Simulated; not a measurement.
# C (Fd-3m): V_C-Ga_C, q = +1

How does the lattice of C (Fd-3m) respond to V_C-Ga_C at charge +1, and which states lie at the filling edge? The model is a cell of 128 host atoms with 1 site emptied and Ga put on another atom's site.

Program: an electronic-structure code. Level of theory: plane-wave PAW DFT, PBEsol; relaxation and single points of a defect supercell at fixed charge in a uniform background. Results are calculated unless marked as measured.

## 1. Starting point

The cell holds 127 atoms: 126 C and 1 Ga. Cell: a = 10.052 Å, b = 10.052 Å, c = 10.052 Å, α = 60.0°, β = 60.0°, γ = 60.0°. It derives from C (space group Fd-3m). Nearest the centre at fractional (0.406, 0.531, 0.531): Ga54 at 0.77 Å, C53 at 1.94 Å, C55 at 1.94 Å, C85 at 1.94 Å, C84 at 1.94 Å, C78 at 1.94 Å, C61 at 1.94 Å, C56 at 2.63 Å. The cell carries charge +1.

Screening for the image-charge correction: ε∞ = 5.87, ε0 = 5.87, from a response run on this crystal (DFPT, PBEsol) at that run's own cell.

The cell's shortest repeat is 10.1 Å.

Spin is on, and the cell's moment is fixed at 2 μB.

## 2. Relaxing the atoms, PBEsol

Random displacements of about 0.05 Å break the site symmetry at the start, so that the relaxation can reach a distorted minimum if there is one. Forces are taken at one point at (¼, ¼, ¼). The cell holds 1 electron fewer than the neutral one, with a uniform background that keeps it neutral on the whole. The moment is locked at 2 μB to get this spin state; other moments, where tried, are runs of their own.

The input, qp1_M2.relax/input.yaml:

```yaml
crystal:
  lattice:
    - [0.0, 7.10752372, 7.10752372]
    - [7.10752372, 0.0, 7.10752372]
    - [7.10752372, 7.10752372, 0.0]
  atoms:
    - { symbol: C, position: [0.0, 0.0, 0.0] }
    - { symbol: C, position: [0.0625, 0.0625, 0.0625] }
[... 19 atom lines left out ...]
    - { symbol: C, position: [0.0625, 0.5625, 0.5625] }
    - { symbol: C, position: [0.0, 0.5, 0.75] }
    - { symbol: C, position: [0.0625, 0.5625, 0.8125] }
[... 4 atom lines left out ...]
    - { symbol: C, position: [0.0, 0.75, 0.5] }
    - { symbol: C, position: [0.0625, 0.8125, 0.5625] }
    - { symbol: C, position: [0.0, 0.75, 0.75] }
[... 3 atom lines left out ...]
    - { symbol: C, position: [0.25, 0.0, 0.25] }
[... 1 atom line left out ...]
    - { symbol: C, position: [0.25, 0.0, 0.5] }
[... 3 atom lines left out ...]
    - { symbol: C, position: [0.25, 0.25, 0.0] }
[... 3 atom lines left out ...]
    - { symbol: C, position: [0.25, 0.25, 0.5] }
    - { symbol: C, position: [0.3125, 0.3125, 0.5625] }
    - { symbol: C, position: [0.25, 0.25, 0.75] }
    - { symbol: C, position: [0.3125, 0.3125, 0.8125] }
    - { symbol: C, position: [0.25, 0.5, 0.0] }
[... 2 atom lines left out ...]
    - { symbol: C, position: [0.3125, 0.5625, 0.3125] }
    - { symbol: C, position: [0.25, 0.5, 0.5] }
    - { symbol: Ga, position: [0.3125, 0.5625, 0.5625] }
    - { symbol: C, position: [0.25, 0.5, 0.75] }
    - { symbol: C, position: [0.3125, 0.5625, 0.8125] }
[... 2 atom lines left out ...]
    - { symbol: C, position: [0.25, 0.75, 0.25] }
    - { symbol: C, position: [0.3125, 0.8125, 0.3125] }
    - { symbol: C, position: [0.25, 0.75, 0.5] }
    - { symbol: C, position: [0.3125, 0.8125, 0.5625] }
    - { symbol: C, position: [0.25, 0.75, 0.75] }
[... 12 atom lines left out ...]
    - { symbol: C, position: [0.5625, 0.3125, 0.3125] }
    - { symbol: C, position: [0.5, 0.25, 0.5] }
    - { symbol: C, position: [0.5625, 0.3125, 0.5625] }
    - { symbol: C, position: [0.5, 0.25, 0.75] }
    - { symbol: C, position: [0.5625, 0.3125, 0.8125] }
[... 2 atom lines left out ...]
    - { symbol: C, position: [0.5, 0.5, 0.25] }
    - { symbol: C, position: [0.5625, 0.5625, 0.3125] }
    - { symbol: C, position: [0.5625, 0.5625, 0.5625] }
    - { symbol: C, position: [0.5, 0.5, 0.75] }
    - { symbol: C, position: [0.5625, 0.5625, 0.8125] }
[... 1 atom line left out ...]
    - { symbol: C, position: [0.5625, 0.8125, 0.0625] }
    - { symbol: C, position: [0.5, 0.75, 0.25] }
    - { symbol: C, position: [0.5625, 0.8125, 0.3125] }
    - { symbol: C, position: [0.5, 0.75, 0.5] }
[... 13 atom lines left out ...]
    - { symbol: C, position: [0.75, 0.25, 0.25] }
    - { symbol: C, position: [0.8125, 0.3125, 0.3125] }
    - { symbol: C, position: [0.75, 0.25, 0.5] }
    - { symbol: C, position: [0.8125, 0.3125, 0.5625] }
[... 4 atom lines left out ...]
    - { symbol: C, position: [0.75, 0.5, 0.25] }
    - { symbol: C, position: [0.8125, 0.5625, 0.3125] }
    - { symbol: C, position: [0.75, 0.5, 0.5] }
[... 10 atom lines left out ...]
    - { symbol: C, position: [0.8125, 0.8125, 0.8125] }
  host:
    repeats: [4, 4, 4]
    atoms:
      - { symbol: C, position: [0.0, 0.0, 0.0] }
      - { symbol: C, position: [0.25, 0.25, 0.25] }
total_charge: 1
basis:
  ecutwfc: 420
  xc_grid: 2
hamiltonian:
  xc: pbesol
  pseudopotentials: { kind: paw, paw: { folder: soft_1 }, xc_functional: pbe }
kpoints:
  mp_grid: { grid: [1, 1, 1], shift: [0.25, 0.25, 0.25] }
magnetization:
  spin_polarized: true
  initial_magnetization: 2
  spin_locking: { lock_magnetization: hard }
scf:
  occupations: { method: fixed }
  max_iter: 80
output:
  forces: true
  charged_corrections:
    epsilon: 5.87
    static_epsilon: 5.87
    defect_position: [0.40625, 0.53125, 0.53125]
relax:
  f_tol: 0.02
  max_steps: 80
  random_displacement: { amplitude: 0.05, seed: 3668 }
checkpoint:
  write: "../qp1_M2.relax.run"
  compress: false
  write_wavefunctions: true
  write_every: 100000
```

Started as:

```console
$ dft run input.yaml --threads 4 --pin off --max-ram 15073MiB --backend cpu --events-out ev --progress --plain --runs-dir out
```

Numbers of over 12 decimals in the logs are rounded to 6 here.

The program printed:

```text
[... repeated set-up lines and file paths are left out, and long positions are rounded to six places ...]
Engine: dft, aarch64-unknown-linux-gnu
Pseudopotentials: kind: paw
Pseudopotential: C, paw, valence charge 4, recommended cutoff 420 eV (normal), soft_1/C.paw
Pseudopotential: Ga, paw, valence charge 13, recommended cutoff 420 eV (normal), soft_1/Ga.paw
Functional definition: PBEsol
  exchange = pbesol_x
  correlation = pbesol_c
Crystal: 127 atoms, lattice volume = 718.100 Å³
Basis set: ecut = 420 eV, 14163 PW (Γ), exchange–correlation on 144×144×144 points (8 copies of the dense FFT grid, shifted against one another)
Bands: 386, of which v1, the nominal top of the filled ones, is band 258 counted from 1 (257 counted from 0)
Symmetry: 1 space group operations
k-points: 1
Non-local potential: C, projectors of the file, l = 0: 2, l = 1: 2, l = 2: 1
Non-local potential: Ga, projectors of the file, l = 0: 2, l = 1: 2, l = 2: 3, l = 3: 1
PAW form: soft (Blöchl's): semilocal exchange-correlation on the pseudo side does not see the compensation charge
PAW frozen core: C, regenerated for the run's functional, and the local potential with it (the file was generated under x = pbe(κ = 0.804, μ = 0.219515), c = pbe(β = 0.066725))
PAW frozen core: Ga, regenerated for the run's functional, and the local potential with it (the file was generated under x = pbe(κ = 0.804, μ = 0.219515), c = pbe(β = 0.066725))
PAW one-centre angular grid: C, 110 points (default); XC on 64 Gauss nodes
PAW one-centre angular grid: Ga, 590 points (default); XC on 64 Gauss nodes
Initial density: superposition of atomic densities (chi_scale 0.1, normalization cell, long waves kept (reshape's long-wave potential 0.33 eV rms))
Starting moments: Σ|m| = 2 μB on 127 of 127 sites
Initial wavefunctions: pseudopotential atomic-orbital guess
Functional: x = pbesol(κ = 0.804, μ = 0.123457), c = pbesol(β = 0.046)
SCF iter   1: F=—  HF=-34851.509994 eV  |F-HF|=—  |Δ(HF+E_count)|=         —  Δρ=7.21e-2 (↑7.21e-2 ↓7.15e-2)  dr2=1.18e2  dr2_m=2.23e-1  M=2.000 μB ∫|m|=2.001 μB  β_m=0.30  ethr=3.10e-3  ⟨swp⟩=5.0  Hψ=2606  notcnv=0  defer=250
preconditioner: auto → Resta (q_TF=auto, 2.582 Å⁻¹)  ε∞=4.3  [insulator: Δε(μ)=0.064 eV  Ē_g=17.291 eV  n_scr=180 (ndim 8)  ℏωp=31.5 eV  f_vac=0.000  ε∞_Penn≈4.3]
spin=Collinear: Resta preconditioning applied to the charge; magnetization (m = ρ↑ − ρ↓) channel mixes plain (no charge-response kernel on spin).
SCF iter   2: F=—  HF=-34830.436839 eV  |F-HF|=—  |Δ(HF+E_count)|=    2.11e1  Δρ=5.15e-2 (↑5.15e-2 ↓5.10e-2)  dr2=5.84e1  dr2_m=1.31e-1  M=2.000 μB ∫|m|=2.007 μB  β_m=0.65  ethr=3.10e-3  ⟨swp⟩=2.5  Hψ=1275  notcnv=0  defer=249
SCF iter   3: F=—  HF=-34809.110082 eV  |F-HF|=—  |Δ(HF+E_count)|=    2.13e1  Δρ=6.35e-3 (↑6.35e-3 ↓5.93e-3)  dr2=8.15e-1  dr2_m=1.36e-2  M=2.000 μB ∫|m|=2.081 μB  β_m=0.66  ethr=3.10e-3  ⟨swp⟩=3.0  Hψ=1450  notcnv=0  defer=250
SCF iter   4: F=—  HF=-34809.024839 eV  |F-HF|=—  |Δ(HF+E_count)|=   8.52e-2  Δρ=4.47e-3 (↑4.47e-3 ↓3.19e-3)  dr2=3.47e-1  dr2_m=1.14e-2  M=2.000 μB ∫|m|=2.093 μB  β_m=0.60  ethr=1.58e-4  ⟨swp⟩=3.0  Hψ=1363  notcnv=0  defer=252
SCF iter   5: F=—  HF=-34809.004290 eV  |F-HF|=—  |Δ(HF+E_count)|=   2.05e-2  Δρ=3.42e-3 (↑3.42e-3 ↓1.32e-3)  dr2=1.68e-1  dr2_m=1.27e-2  M=2.000 μB ∫|m|=2.097 μB  β_m=0.55  ethr=6.73e-5  ⟨swp⟩=3.0  Hψ=1016  notcnv=0  defer=252
SCF iter   6: F=—  HF=-34809.001889 eV  |F-HF|=—  |Δ(HF+E_count)|=   2.40e-3  Δρ=8.92e-4 (↑8.92e-4 ↓7.00e-4)  dr2=1.14e-2  dr2_m=7.02e-4  M=2.000 μB ∫|m|=2.104 μB  β_m=0.59  ethr=3.25e-5  ⟨swp⟩=2.5  Hψ=967  notcnv=0  defer=252
SCF iter   7: F=—  HF=-34809.004737 eV  |F-HF|=—  |Δ(HF+E_count)|=   2.85e-3  Δρ=4.94e-4 (↑4.94e-4 ↓3.28e-4)  dr2=2.56e-3  dr2_m=4.50e-4  M=2.000 μB ∫|m|=2.107 μB  β_m=0.62  ethr=2.20e-6  ⟨swp⟩=3.0  Hψ=1016  notcnv=0  defer=252
SCF iter   8: F=—  HF=-34809.004937 eV  |F-HF|=—  |Δ(HF+E_count)|=   1.99e-4  Δρ=1.82e-4 (↑1.82e-4 ↓1.15e-4)  dr2=1.93e-4  dr2_m=1.01e-4  M=2.000 μB ∫|m|=2.110 μB  β_m=0.76  ethr=4.96e-7  ⟨swp⟩=2.0  Hψ=1255  notcnv=0  defer=249
SCF iter   9: F=—  HF=-34809.005095 eV  |F-HF|=—  |Δ(HF+E_count)|=   1.58e-4  Δρ=1.30e-4 (↑1.30e-4 ↓4.82e-5)  dr2=1.30e-4  dr2_m=4.13e-5  M=2.000 μB ∫|m|=2.110 μB  β_m=0.88  ethr=3.73e-8  ⟨swp⟩=3.0  Hψ=1031  notcnv=0  defer=249
SCF iter  10: F=—  HF=-34809.005119 eV  |F-HF|=—  |Δ(HF+E_count)|=   2.45e-5  Δρ=9.03e-5 (↑9.03e-5 ↓1.70e-5)  dr2=6.80e-5  dr2_m=1.70e-5  M=2.000 μB ∫|m|=2.111 μB  β_m=0.94  ethr=2.51e-8  ⟨swp⟩=2.5  Hψ=1020  notcnv=0  defer=251
SCF iter  11: F=—  HF=-34809.005126 eV  |F-HF|=—  |Δ(HF+E_count)|=   6.39e-6  Δρ=4.70e-5 (↑4.70e-5 ↓9.92e-6)  dr2=1.85e-5  dr2_m=4.65e-6  M=2.000 μB ∫|m|=2.111 μB  β_m=0.97  ethr=1.32e-8  ⟨swp⟩=2.5  Hψ=750  notcnv=0  defer=251
SCF iter  12: F=—  HF=-34809.005128 eV  |F-HF|=—  |Δ(HF+E_count)|=   2.26e-6  Δρ=2.03e-5 (↑2.03e-5 ↓4.87e-6)  dr2=3.63e-6  dr2_m=8.62e-7  M=2.000 μB ∫|m|=2.111 μB  β_m=0.98  ethr=1.94e-9  ⟨swp⟩=4.0  Hψ=1643  notcnv=0
SCF iter  13: F=—  HF=-34809.005128 eV  |F-HF|=—  |Δ(HF+E_count)|=   4.48e-7  Δρ=1.05e-5 (↑1.05e-5 ↓3.06e-6)  dr2=1.15e-6  dr2_m=1.96e-7  M=2.000 μB ∫|m|=2.110 μB  β_m=0.89  ethr=7.03e-10  ⟨swp⟩=3.0  Hψ=1724  notcnv=0
SCF iter  14: F=-34809.005128 eV  HF=-34809.005128 eV  |F-HF|=2.05e-8  |Δ(HF+E_count)|=   2.86e-9  Δρ=1.64e-6 (↑1.64e-6 ↓1.38e-6)  dr2=3.27e-8  dr2_m=9.83e-9  M=2.000 μB ∫|m|=2.110 μB  ethr=2.23e-10  ⟨swp⟩=3.0  Hψ=1333  notcnv=0
SCF 1 converged in 14 iterations: F = -34809.005128 eV  dr2 = 3.27e-8
  greatest PAW one-centre occupation: 0.999 electrons in one spin orbital (limit 2), on the Ga atom at site 53 (counted from 0), in its partial waves of l = 2
relax step   1: F+E_penalty+E_count = -34809.00512837 eV  Δ(F+E_penalty+E_count) = +0.000e0 eV  max|allowed force component| = 1.319e1 eV/Å  Δτ_max = 0.0000 Å  (14 SCF iters, dr2 threshold 1.00e-5 eV, accepted)
[... the SCF cycles and remarks between the steps are left out from here to the last step ...]
relax step   2: F+E_penalty+E_count = -34820.49971583 eV  Δ(F+E_penalty+E_count) = -1.149e1 eV  max|allowed force component| = 5.905e0 eV/Å  Δτ_max = 0.1368 Å  (10 SCF iters, dr2 threshold 1.00e-4 eV, accepted)
relax step   3: F+E_penalty+E_count = -34823.97291117 eV  Δ(F+E_penalty+E_count) = -3.473e0 eV  max|allowed force component| = 3.309e0 eV/Å  Δτ_max = 0.1571 Å  (10 SCF iters, dr2 threshold 1.00e-4 eV, accepted)
relax step   4: F+E_penalty+E_count = -34824.90338944 eV  Δ(F+E_penalty+E_count) = -9.305e-1 eV  max|allowed force component| = 1.953e0 eV/Å  Δτ_max = 0.1953 Å  (9 SCF iters, dr2 threshold 1.00e-4 eV, accepted)
[...]
relax step   8: F+E_penalty+E_count = -34824.50567812 eV  Δ(F+E_penalty+E_count) = +1.165e0 eV  max|allowed force component| = 2.615e0 eV/Å  Δτ_max = 0.2000 Å  (10 SCF iters, dr2 threshold 2.51e-6 eV, rejected (line search))
relax step   9: F+E_penalty+E_count = -34825.68158412 eV  Δ(F+E_penalty+E_count) = -1.104e-2 eV  max|allowed force component| = 1.144e-1 eV/Å  Δτ_max = 0.0167 Å  (11 SCF iters, accepted)
relax step  10: F+E_penalty+E_count = -34825.64743414 eV  Δ(F+E_penalty+E_count) = +3.415e-2 eV  max|allowed force component| = 5.723e-1 eV/Å  Δτ_max = 0.0459 Å  (8 SCF iters, dr2 threshold 5.02e-6 eV, rejected (line search))
relax step  11: F+E_penalty+E_count = -34825.68504341 eV  Δ(F+E_penalty+E_count) = -3.459e-3 eV  max|allowed force component| = 4.177e-2 eV/Å  Δτ_max = 0.0078 Å  (9 SCF iters, accepted)
SCF iter   1: F=—  HF=-34825.686399 eV  |F-HF|=—  |Δ(HF+E_count)|=         —  Δρ=2.46e-4 (↑1.94e-4 ↓2.46e-4)  dr2=1.24e-3  dr2_m=2.07e-5  M=2.000 μB ∫|m|=2.107 μB  β_m=0.30  ethr=1.57e-6  ⟨swp⟩=5.0  Hψ=1459  notcnv=0  defer=252
SCF iter   2: F=—  HF=-34825.686183 eV  |F-HF|=—  |Δ(HF+E_count)|=   2.15e-4  Δρ=1.52e-4 (↑1.25e-4 ↓1.52e-4)  dr2=3.72e-4  dr2_m=1.30e-5  M=2.000 μB ∫|m|=2.107 μB  β_m=0.48  ethr=2.41e-7  ⟨swp⟩=1.5  Hψ=793  notcnv=0  defer=240
SCF iter   3: F=—  HF=-34825.686068 eV  |F-HF|=—  |Δ(HF+E_count)|=   1.15e-4  Δρ=5.01e-5 (↑4.17e-5 ↓5.01e-5)  dr2=3.28e-5  dr2_m=3.30e-6  M=2.000 μB ∫|m|=2.107 μB  β_m=0.57  ethr=7.20e-8  ⟨swp⟩=2.0  Hψ=939  notcnv=0  defer=240
SCF iter   4: F=—  HF=-34825.685389 eV  |F-HF|=—  |Δ(HF+E_count)|=   6.79e-4  Δρ=1.52e-5 (↑1.52e-5 ↓1.04e-5)  dr2=1.18e-6  dr2_m=6.97e-7  M=2.000 μB ∫|m|=2.107 μB  β_m=0.78  ethr=6.36e-9  ⟨swp⟩=2.0  Hψ=1015  notcnv=0  defer=240
SCF iter   5: F=—  HF=-34825.685390 eV  |F-HF|=—  |Δ(HF+E_count)|=   8.63e-7  Δρ=5.45e-6 (↑5.45e-6 ↓4.05e-6)  dr2=3.59e-7  dr2_m=1.02e-7  M=2.000 μB ∫|m|=2.107 μB  β_m=0.81  ethr=2.30e-10  ⟨swp⟩=2.5  Hψ=1047  notcnv=0  defer=240
SCF iter   6: F=—  HF=-34825.685390 eV  |F-HF|=—  |Δ(HF+E_count)|=   8.43e-8  Δρ=2.66e-6 (↑1.63e-6 ↓2.66e-6)  dr2=1.01e-7  dr2_m=1.89e-8  M=2.000 μB ∫|m|=2.107 μB  β_m=0.80  ethr=6.95e-11  ⟨swp⟩=2.0  Hψ=1006  notcnv=0  defer=240
iter 7 did not close the SCF: its close was put off for a magnetic moment that had not settled (scf_convergence_deferred on its scf_iter line)
SCF iter   7: F=-34825.685390 eV  HF=-34825.685390 eV  |F-HF|=2.04e-10  |Δ(HF+E_count)|=   1.29e-8  Δρ=8.59e-7 (↑8.59e-7 ↓7.57e-7)  dr2=4.26e-9  dr2_m=3.55e-9  M=2.000 μB ∫|m|=2.107 μB  β_m=0.89  ethr=1.94e-11  ⟨swp⟩=3.5  Hψ=1631  notcnv=0
SCF iter   8: F=-34825.685390 eV  HF=-34825.685390 eV  |F-HF|=1.00e-9  |Δ(HF+E_count)|=   4.74e-9  Δρ=2.67e-7 (↑2.25e-7 ↓2.67e-7)  dr2=1.39e-9  dr2_m=2.20e-10  M=2.000 μB ∫|m|=2.107 μB  ethr=1.00e-12  ⟨swp⟩=1.0  Hψ=1870  notcnv=0
SCF 12 converged in 8 iterations: F = -34825.685390 eV  dr2 = 1.39e-9
relax step  12: F+E_penalty+E_count = -34825.68539026 eV  Δ(F+E_penalty+E_count) = -3.468e-4 eV  max|allowed force component| = 1.805e-2 eV/Å  Δτ_max = 0.0041 Å  (8 SCF iters, accepted)
NSCF: frozen V_eff on 1 k-points
the band table was solved once a step of the walk had ended and its energy, with any forces and stress, was formed, with the checks that follow a solve (3532 applications of the Hamiltonian). They found nothing against the state; [...]
SCF converged after 8 iterations
Stability checked in part: among states of this total moment the steps that led to this state did not find it unstable. No probe was made; neither looks for a lower state of another moment (fixed_total_moment; see scf.lower_state_search)
Magnetization: 2.0000 μB (259.0000 up, 257.0000 down)
Absolute magnetization: 2.1119 μB (∫|ρ↑−ρ↓|, with the PAW one-centre terms)
Spin contamination: 0.0040 ħ² per cell (⟨S²⟩ above its minimum at these occupations)
Per-site moments (μB) at R_I (Å): [(0.00140817, 0.633974), (0.00131893, 0.633899), (0.00213728, 0.633660), [... 124 left out ...]
Free energy (F): -34825.685390 eV
Harris-Foulkes:  -34825.685390 eV  (|F-HF|=1.00e-9)
Internal energy: -34825.685390 eV  (E = F + TS)
E sigma→0 (E₀):  -34825.685390 eV
Fermi energy:    13.848731 (↑ 14.295576, ↓ 13.206567) eV
--- Per-component energies (eV) ---
  E_band       = 2277.725137
  E_kinetic    = 11449.888659
  E_local      = -8125.717041  (includes V_loc(G=0)·N_el)
  E_nonlocal   = 2803.810951
  E_hartree    = 2498.592424
  E_xc         = -6035.128749
  E_vxc        = -7454.700393  (∫ρ·V_xc dr)
  E_paw        = -14058.974734  (= ΣΔE_a)
  E_vpaw       = -1392.744023  (= ΣTr[D̂ρ^β])
  E_aug_tail   = 0.002318  (compensation charges beyond the density's cutoff)
  E_ewald      = -23361.680857
  E_core_change = 3.521640  (= ΣΔE_core)
  E_smearing   = -0.000000  (= −TS)
  E_closure    = -0.000000  (closes the sum)
  E_deformation_potential = 21.888000  (in the stress; not in F)
  Σ components = -34825.685390   (vs F -34825.685390, Δ=0.00e0)
--- Forces (eV/Å), atoms counted from 1 ---
  atom   1  C      0.00211477     0.00151136    -0.00022558
  atom   2  C      0.00140726    -0.00066816     0.00160048
  [... 50 atoms left out ...]
  atom  53  C      0.00491165     0.01804676     0.01649157
  atom  54  Ga     0.00055330    -0.00406806    -0.00595126
  atom  55  C      0.00826747     0.01204801    -0.00706986
  [... 5 atoms left out ...]
  atom  61  C      0.00198734     0.00365597    -0.00319842
  [... 16 atoms left out ...]
  atom  78  C     -0.00241420    -0.00121050    -0.00013473
  [... 5 atoms left out ...]
  atom  84  C     -0.01039745    -0.01017016     0.00498533
  atom  85  C     -0.00113305    -0.00907338    -0.01423998
  atom  86  C     -0.00269657     0.00180715    -0.00285293
  [... 3 atoms left out ...]
  atom  90  C     -0.00924406    -0.00071867     0.00789349
  [... 1 atom left out ...]
  atom  92  C     -0.00491203     0.00308071    -0.00211236
  [... 35 atoms left out ...]
  max |Σ_I F_I| component: 7.20e-6 eV/Å
--- Charged-cell corrections in eV (Makov–Payne, q = +1.000 e, ε = 5.870) ---
  F (periodic)     = -34825.685390  (uncorrected; the corrections below are reported, never added to it)
  E_corr1          = +0.395605  (monopole, q²α_M/2εL)
  F Makov-Payne    = -34825.289785  (F + E_corr1; no measured alignment; for a localised charge, not one spread in a band: unchecked)
  no potential alignment in this run, which stands beside a crystal: run the host's input off dft write-host-input, and read the two finished runs by dft place-levels (neither reads a slab, a wire or a sheet, whose cell leaves a vacuum)
--- Band table (eV) ---
  k-point 0 ↑: bands = ["-7.9904", "-7.1317", "-6.6061", "-6.5534", [... 378 left out ...] "24.3675", "24.4031", "24.5345", "24.5580"]
  k-point 0 ↓: bands = ["-7.9717", "-7.1132", "-6.5901", "-6.5389", [... 378 left out ...] "24.3915", "24.4259", "24.5505", "24.5788"]
--- Relaxed structure (12 steps of the walk, 10 accepted, 0 SCFs on fresh bases) ---
  F+E_penalty+E_count = -34825.68539026 eV   max|allowed force component| = 1.805e-2 eV/Å
  atoms:
    - { symbol: C, position: [-0.000426, -1.0719521172729068e-5, 0.000269] }
    - { symbol: C, position: [0.062057, 0.062589, 0.062877] }
    [... 50 atoms left out ...]
    - { symbol: C, position: [0.245790, 0.491953, 0.492277] }
    - { symbol: Ga, position: [0.405945, 0.531337, 0.531616] }
    - { symbol: C, position: [0.249366, 0.492120, 0.764999] }
    [... 5 atoms left out ...]
    - { symbol: C, position: [0.249328, 0.764844, 0.492373] }
    [... 16 atoms left out ...]
    - { symbol: C, position: [0.562462, 0.297838, 0.570880] }
    [... 5 atoms left out ...]
    - { symbol: C, position: [0.562421, 0.570575, 0.298242] }
    - { symbol: C, position: [0.565981, 0.570730, 0.570954] }
    - { symbol: C, position: [0.500290, 0.500256, 0.752982] }
    [... 3 atoms left out ...]
    - { symbol: C, position: [0.499263, 0.754060, 0.246602] }
    [... 1 atom left out ...]
    - { symbol: C, position: [0.500269, 0.752767, 0.500524] }
    [... 35 atoms left out ...]
```

It took 7.5 min on 4 threads of Arm Neoverse V2, shared host; peak memory 3.3 GiB.

Relaxation path:

| step | energy less that of the first step (eV) | largest force component (eV/Å) |
| --- | --- | --- |
| 1 | 0.0000 | 13.1917 |
| 2 | -11.4946 | 5.9050 |
| 3 | -14.9678 | 3.3088 |
| 4 | -15.8983 | 1.9532 |
| 5 | -16.4694 | 0.9373 |
| 6 | -16.6434 | 0.2752 |
| 7 | -16.6654 | 0.1705 |
| 8 | -15.5006 | 2.6149 |
| 9 | -16.6765 | 0.1144 |
| 10 | -16.6423 | 0.5723 |
| 11 | -16.6799 | 0.0418 |
| 12 | -16.6803 | 0.0180 |

Relaxation steps 8, 10 were tried and not accepted.

The atoms that moved most (Å, from the sites as typed, ahead of the random displacement, the mean shift of all atoms taken out):

| atom | dx | dy | dz | length |
| --- | --- | --- | --- | --- |
| Ga54 | -0.441 | 0.441 | 0.441 | 0.764 |
| C53 | -0.112 | -0.088 | -0.089 | 0.168 |
| C85 | 0.119 | 0.081 | 0.082 | 0.165 |
| C61 | 0.051 | -0.063 | 0.099 | 0.128 |
| C78 | -0.044 | 0.056 | -0.106 | 0.128 |
| C55 | 0.051 | 0.098 | -0.062 | 0.127 |
| C84 | -0.044 | -0.106 | 0.055 | 0.127 |
| C114 | 0.029 | -0.017 | -0.025 | 0.042 |

The largest force component ends at 0.0180 eV/Å, within the tolerance of 0.02 eV/Å. The energy fell by 16.68 eV, counted from the randomly displaced start.

Neighbours of the ideal centre at the end:

| atom | distance (Å) |
| --- | --- |
| Ga54 | 0.004 |
| C84 | 2.031 |
| C78 | 2.034 |
| C61 | 2.037 |
| C55 | 2.038 |
| C85 | 2.081 |
| C53 | 2.082 |
| C83 | 2.649 |
| C77 | 2.651 |
| C62 | 2.655 |
| C56 | 2.655 |
| C52 | 2.657 |
| C46 | 2.659 |
| C92 | 2.659 |
| C86 | 2.660 |
| C90 | 2.662 |

(Part 1 of 2 ends here.)

[Logs are printed without paths, hosts, clocks, repeated set-up lines and the standing remarks that a program may print on its own settings, such as how far it seeks lower states.]

[Hosts, paths, dates, database ids (printed as entryN), source tags and the programs' standing remarks are cut or masked in the printed files.]

[A defect's name tells the site on which it was built; relaxed atoms can leave that site.]

[For some hosts the program warned that the k-mesh of the response run may be too coarse for force constants and the static dielectric constant; such warnings are not shown here.]
